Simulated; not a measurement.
# Attempt frequency and quantum corrections for a potassium vacancy hop in K₄Br₂O

## Why I want the prefactor

A path calculation for a potassium vacancy of charge −1 in tetragonal K₄Br₂O gives a barrier, but a model of ionic transport needs a rate. I want to see what attempt frequency the computed vibrations supply, and whether zero-point motion or tunnelling matters at 800 K. The same vibrations include an unstable mode at the saddle, which I can hold against the curvature of the path.

I start from transition-state theory, which assumes thermal equilibrium up to the saddle and no return once it is crossed:

Γ = (k_BT/h) (Z‡/Z) exp(−E_b/k_BT)

The unstable mode is left out of Z‡. I keep only the three vibrations of the moving K atom, with its neighbours held still, so any change in the host's vibrational entropy is lost.

| quantity | symbol | value | unit | origin |
| --- | --- | --- | --- | --- |
| mode 1 of the K atom at the minimum | ν~_1 | 80.76 | cm⁻¹ | computed [1] |
| mode 2 of the K atom at the minimum | ν~_2 | 95.35 | cm⁻¹ | computed [1] |
| mode 3 of the K atom at the minimum | ν~_3 | 190.0 | cm⁻¹ | computed [1] |
| size of the imaginary mode at the saddle | ∣ν~^‡∣ | 25.60 | cm⁻¹ | computed [1] |
| first real mode at the saddle | ν~'_1 | 151.2 | cm⁻¹ | computed [1] |
| second real mode at the saddle | ν~'_2 | 181.5 | cm⁻¹ | computed [1] |
| barrier (climbing image) | E_b | 0.3921 | eV | computed [2] |
| mass of K | M | 39.1 | u | tabulated atomic mass |
| temperature | T | 800 | K | chosen condition |
| path length from the image before the top | h_1 | 0.7279 | Å | computed [2] |
| energy drop to it | δ_1 | 0.1061 | eV | computed [2] |
| path length to the image behind the top | h_2 | 0.9422 | Å | computed [2] |
| energy drop to it | δ_2 | 0.05820 | eV | computed [2] |

[1] Computed: unnamed code, plane-wave PAW DFT, LDA; finite-difference force constants of the moving atom alone.

[2] Computed: unnamed code, plane-wave PAW DFT, LDA; nudged elastic band between two relaxed defect structures at fixed charge in a uniform background.

Constants: 0.029979 THz per cm⁻¹; 0.12398 meV per cm⁻¹; hc/k_B = 1.4388 K per cm⁻¹; k_B = 8.6173×10⁻⁵ eV/K; c = 2.9979×10⁸ m/s; e = 1.6022×10⁻¹⁹ C; u = 1.6605×10⁻²⁷ kg.

## Classical rate

At 800 K I expect these soft modes to be nearly classical. Each then contributes k_BT/hν to its partition function. There are three modes at the minimum and two at the saddle, so the temperature and h cancel from the prefactor, leaving Vineyard's result:

ν* = ν₁ν₂ν₃/(ν′₁ν′₂)

ν* = 80.76 × 95.35 × 190.0/(151.2 × 181.5) × 0.029979 THz

ν* = 1.463×10⁶/27440 × 0.029979 THz = 1.60 THz

This is lower than any of the three frequencies at the minimum. Both real modes at the saddle are stiff, so the atom has little room sideways as it passes, and that entropy cost lowers the prefactor.

With k_BT = 8.6173×10⁻⁵ × 800 = 0.06894 eV,

Γ_cl = 1.60×10¹² × exp(−0.3921/0.06894) = 1.60×10¹² × exp(−5.688) = 5.42×10⁹ s⁻¹

The rate is very sensitive to the barrier. An error of 0.07 eV, about one k_BT, changes the rate by a factor e, and with LDA in so small a cell I can't exclude an error of that size.

## Zero-point energy and the quantum prefactor

Each real mode has zero-point energy hν/2, so the low-temperature shift of the barrier is

ΔE_ZP = ½hc(ν̃′₁ + ν̃′₂ − ν̃₁ − ν̃₂ − ν̃₃)

ΔE_ZP = 0.5 × (332.7 − 80.76 − 95.35 − 190.0) × 0.12398 = −2.07 meV

This should not simply be subtracted from the barrier at 800 K, where the modes are thermally excited. The full oscillator function, Z = Π 1/[2 sinh(hν/2k_BT)], gives the correction to the classical prefactor. With

β = hc/(2k_BT) = 1.4388/(2 × 800) = 8.993×10⁻⁴ cm

it reads

f_q = Π[sinh(βν̃ᵢ)/(βν̃ᵢ)] / Π[sinh(βν̃′ⱼ)/(βν̃′ⱼ)]

The saddle product is 0.02236/0.02219 = 1.008. Therefore

f_q = [sinh(80.76β) sinh(95.35β) sinh(190.0β)/(β³ × 80.76 × 95.35 × 190.0)]/1.008 = 0.999

Using the zero-point shift alone would have raised the rate by about 3 %. The full factor does not, because for small x, sinh(x)/x ≈ 1 + x²/6: the high-temperature correction weighs frequencies by their squares, whereas zero-point energy weighs them linearly.

## Tunnelling

For a shallow unstable mode I need only Wigner's first correction:

f_W = 1 + (hν‡/k_BT)²/24

f_W = 1 + (2 × 8.993×10⁻⁴ × 25.60)²/24 = 1 + 0.04604²/24 = 1.00

The excess over one is about 10⁻⁴.

## The unstable mode from the path

I pass a parabola through the top image and its two neighbours. Its downward curvature has size

κ = 2(δ₁/h₁ + δ₂/h₂)/(h₁ + h₂)

κ = 2 × (0.1061/0.7279 + 0.05820/0.9422)/(0.7279 + 0.9422)

κ = 2 × 0.2075/1.670 = 0.249 eV/Å²

To obtain a wavenumber I assign the motion the mass of one K atom:

|ν̃‡_path| = √(κ/M)/(2πc)

κ/M = 0.249 × 1.6022×10⁻¹⁹/(10⁻²⁰ × 39.1 × 1.6605×10⁻²⁷) = 6.145×10²⁵ s⁻²

|ν̃‡_path| = √(6.145×10²⁵)/(1.884×10¹¹) = 41.6 cm⁻¹

The last divisor is 2πc in cm/s.

| step | symbol | value | unit |
| --- | --- | --- | --- |
| Vineyard attempt frequency | ν^* | 1.60 | THz |
| zero-point energy, saddle less minimum | ΔE_ZP | −2.07 | meV |
| conversion hc/2kT | β | 8.993×10⁻⁴ | cm |
| classical hop rate | Γ_cl | 5.42×10⁹ | 1/s |
| quantum over classical prefactor | f_q | 0.999 | – |
| Wigner tunnelling factor | f_W | 1.00 | – |
| curvature at the top of the path | κ | 0.249 | eV/Å² |
| unstable mode from the path | ∣ν~^‡_path∣ | 41.6 | cm⁻¹ |

| quantity | estimate | reference | unit | estimate less reference |
| --- | --- | --- | --- | --- |
| unstable mode: path curvature against the force constants of the moving atom at the saddle | 41.6 | 25.6 (a) | cm⁻¹ | +16.0 (+62 %) |

(a) Full calculation, as in [1].

## Reading the disagreement

The two values do not agree. The path estimate is 16.0 cm⁻¹ higher than the one from the computed force constants. Since curvature goes as frequency squared, this is a factor of about 2.6 in curvature.

The choice of mass cannot explain the gap, because both wavenumbers use the mass of K and it cancels from their ratio. It matters only if 41.6 cm⁻¹ is read as a true crystal frequency, since the neighbours also move along the path.

The frozen neighbours do act in the right direction. At the saddle the path follows the most negative curvature available to all the atoms together. Moving K alone restricts that choice, so it can only give an equal or smaller downward curvature. The sign of the gap is therefore expected; that this effect supplies its whole size is my conjecture.

The widely spaced images are the other doubt. The farther image has dropped only about half as much as the nearer one, so the profile is far from a symmetric parabola. Adding a cubic term, E = E_b − κs²/2 + as³, makes the three-point formula return κ + 2a(h₁ − h₂). Here a is positive and h₁ < h₂, so this asymmetry lowers the estimate and cannot explain the excess. A top flatter than its flanks could, but the other images of the computed path give no sign of one: a quartic through the top and two images on each side makes the downward curvature at the top image somewhat larger, roughly 0.28 eV/Å². Force constants that include the neighbours would test the remaining explanation directly.

For the rate at 800 K the dispute is harmless: the unstable mode enters only through f_W, which stays at one to well within a tenth of a percent with either value. The useful result is the classical rate, with its prefactor still subject to the missing host entropy.

## Where the formula holds

- **Temperature, lower side:** The classical prefactor is safe above roughly 270 K, where k_BT exceeds the quantum of the hardest mode at the minimum. Below that the quantum partition functions should be used. Wigner's correction serves down to some 20–30 K, depending on which unstable mode is taken; deeper tunnelling needs a treatment of the whole path, though thermal hops are by then negligible.
- **Temperature, upper side:** At 800 K the forward barrier is still nearly six k_BT, but the hop ends at a site of higher energy, and the computed barrier for the way back is only about 0.08 eV, little more than one k_BT. Quick returns are therefore likely already at this temperature, and Γ_cl should not be read as the rate of lasting hops; molecular dynamics is the better tool for those. Thermal expansion can also change the barrier, since it was computed at fixed cell.
- **Vacancy content:** The rate describes one isolated vacancy making one kind of hop. With many vacancies, or dopants that bind them, the barrier depends on the surroundings, and transport requires a network of different hop rates.

Measured cost of this study's runs, whether or not they are used above (LDA, K15Br8O4, 27 atoms, charge -1, k-mesh 1×1×1, cutoff 420 eV), all on 4 threads of Arm Neoverse N1, shared host:

| run | runs | wall time |
| --- | --- | --- |
| relaxation of atoms | 2 | 35 to 39 s each |
| nudged elastic band | 1 | 11 min |
| phonons of some atoms | 2 | 53 to 54 s each |

[Starting structures of one or more of these runs were taken from the Materials Project.]
